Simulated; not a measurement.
## Sr3SnO (Pm-3m): heat capacity C_V against temperature, fitted and tested on a withheld row

System: Sr3SnO (Pm-3m), 3 Sr, 1 Sn and 1 O in the cell. Cell as run: a = 5.092, b = 5.092, c = 5.092 Å, angles 90.0, 90.0, 90.0°, 5 atoms. From the study “Lattice dynamics of Sr3SnO (Pm-3m)”.

Method: DFT PBEsol, scalar-relativistic, plane waves, PAW; PAW set soft_1. Settings shared by all rows: cutoff 420 eV, 8×8×8 k-mesh, 2×2×2 q-mesh, Methfessel-Paxton occupations, smearing width 0.2 eV, PAW set soft 1. Spin-orbit coupling is left out, which can matter for the heavy elements here. These are harmonic frequencies at zero temperature: anharmonic shifts, linewidths and thermal expansion are left out.

Harmonic thermodynamic functions per atom, from the density of states. Interpolated from a 2×2×2 q mesh.

Results; the value marked ? is withheld:

| temperature (K) | heat capacity C_V (J/mol-atom/K) |
| --- | --- |
| 0 | 0.00 |
| 50 | 10.63 |
| 100 | 17.90 |
| 200 | 22.49 |
| 300 | 23.76 |
| 400 | 24.26 |
| 500 | ? |
| 600 | 24.63 |
| 700 | 24.71 |
| 800 | 24.76 |
| 900 | 24.80 |
| 1000 | 24.83 |

What heat capacity C_V should the row at temperature = 500 K hold? Fit a suitable law to the other rows.

**Law.** At high temperature the harmonic heat capacity approaches 3R as C_V = 3R (1 − Θ²/20T² + b/T⁴), a parabola in 1/T², with Θ the second-moment Debye temperature. Only rows above 0.85 × 3R are used. In symbols, C_V = c0 + c1 w + c2 w², w = 10⁴/T², with heat capacity C_V in J/mol-atom/K.

**Fit.** Least squares on 8 rows gives c0 = 24.9379, c1 = -11.2376 and c2 = 5.783.

| temperature (K) | w | computed | fit | computed − fit |
| --- | --- | --- | --- | --- |
| 200 | 0.25 | 22.49 | 22.490 | 0.000 |
| 300 | 0.11111 | 23.76 | 23.761 | -0.001 |
| 400 | 0.0625 | 24.26 | 24.258 | 0.002 |
| 600 | 0.027778 | 24.63 | 24.630 | 0.000 |
| 700 | 0.020408 | 24.71 | 24.711 | -0.001 |
| 800 | 0.015625 | 24.76 | 24.764 | -0.004 |
| 900 | 0.012346 | 24.80 | 24.800 | 0.000 |
| 1000 | 0.01 | 24.83 | 24.826 | 0.004 |

The intercept, 24.94, stands against 3R = 24.94 J/(mol K). From the linear term, Θ = √(−20 × 10⁴ c1 / c0) = 300 K.

**Prediction.** At temperature = 500 K, w = 0.04, so the law predicts 24.498 J/mol-atom/K. The computed value is 24.50 J/mol-atom/K, within one unit of its last digit of the prediction. The row lies between fitted rows, so this is an interpolation. The miss is of the size of the rounding of the printed values.

Cost of the run (DFPT phonons, PBEsol, Sr3SnO, 5 atoms, k-mesh 8×8×8, cutoff 420 eV, q-mesh 2×2×2): 4.5 min of wall time on 4 threads of Arm Neoverse V2, shared host.

[Hosts, paths, dates, database ids (printed as entryN), source tags and the programs' standing remarks are cut or masked in the printed files.]
